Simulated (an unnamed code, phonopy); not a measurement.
# GaCo: free energy at 0 K against volume, fitted and tested on a withheld row

System: GaCo, 1 Ga and 1 Co in the cell, space group Pm-3m. From the study “GaCo (Pm-3m): a volume series of phonon spectra”.

Method: DFT PBEsol, scalar-relativistic, plane waves, PAW (unnamed code). Settings shared by all rows: cutoff 420 eV. The run has no spin polarisation although the cell holds an element with an open d or f shell; a magnetic state could change the volume and the force constants.

Computed values, one withheld:

```
volume (Å³/atom)  free energy at 0 K (meV/atom)
          11.106                           9.76
          11.278                           3.41
           11.45                           0.60
          11.622                              ?
          11.793                           4.47
          12.022                          13.27
```

What free energy at 0 K should the row at volume = 11.622 Å³/atom hold? Fit a suitable law to the other rows.

**Law.** Energy against volume follows the Birch–Murnaghan form, which is a polynomial in the Eulerian strain: second order (which fixes B′ at 4), a parabola in t = (V/11.622)^(−2/3) − 1. In symbols, E = c0 + c1 t + c2 t², with free energy at 0 K in meV/atom.

**Fit.** Least squares on 5 rows gives c0 = 1.0339, c1 = -199.137 and c2 = 15696.9.

```
volume (Å³/atom)           t  computed     fit  computed − fit
          11.106    0.030739      9.76   9.745           0.015
          11.278    0.020233      3.41   3.430          -0.020
           11.45   0.0099896      0.60   0.611          -0.011
          11.793  -0.0096903      4.47   4.438           0.032
          12.022   -0.022306     13.27  13.286          -0.016
```

The slope vanishes at t = 0.006343, so the minimum lies at V = 11.622 × (1 + t)^(−3/2) = 11.51 Å³/atom. There B = V d²E/dV² = (4/9)(1 + t)² (d²E/dt²) / V = 197 GPa.

**Prediction.** At volume = 11.622 Å³/atom, t = 0, so the law predicts 1.034 meV/atom. The computed value is 1.04 meV/atom, within one unit of its last digit of the prediction. The row lies between fitted rows, so this is an interpolation. The miss is of the size of the rounding of the printed values.

Measured cost of this study's runs, whether or not they are used above (unnamed code, GaCo, 2 atoms, cutoff 420 eV), all on 4 threads of Arm Neoverse V2, shared host:

| run | level | k-mesh | q-mesh | runs | wall time |
| --- | --- | --- | --- | --- | --- |
| SCF | PBEsol, spin-polarised | 6×6×6 | – | 1 | 3.4 s |
| cell relaxation | PBEsol | 14×14×14 | – | 1 | 4.2 s |
| cell relaxation | PBEsol | 16×16×16 | – | 1 | 3.7 s |
| DFPT phonons | PBEsol | 16×16×16 | 4×4×4 | 6 | 6.5 to 6.9 min each |
| SCF | PBEsol | 16×16×16 | – | 6 | 0.94 to 1.8 s each |

[Logs are printed without paths, hosts, clocks, repeated set-up lines and the standing remarks that a program may print on its own settings, such as how far it seeks lower states.]

[Hosts, paths, dates, database ids (printed as entryN), source tags and the programs' standing remarks are cut or masked in the printed files.]

[A step with changed settings may run another functional than the one named; its input shows which.]
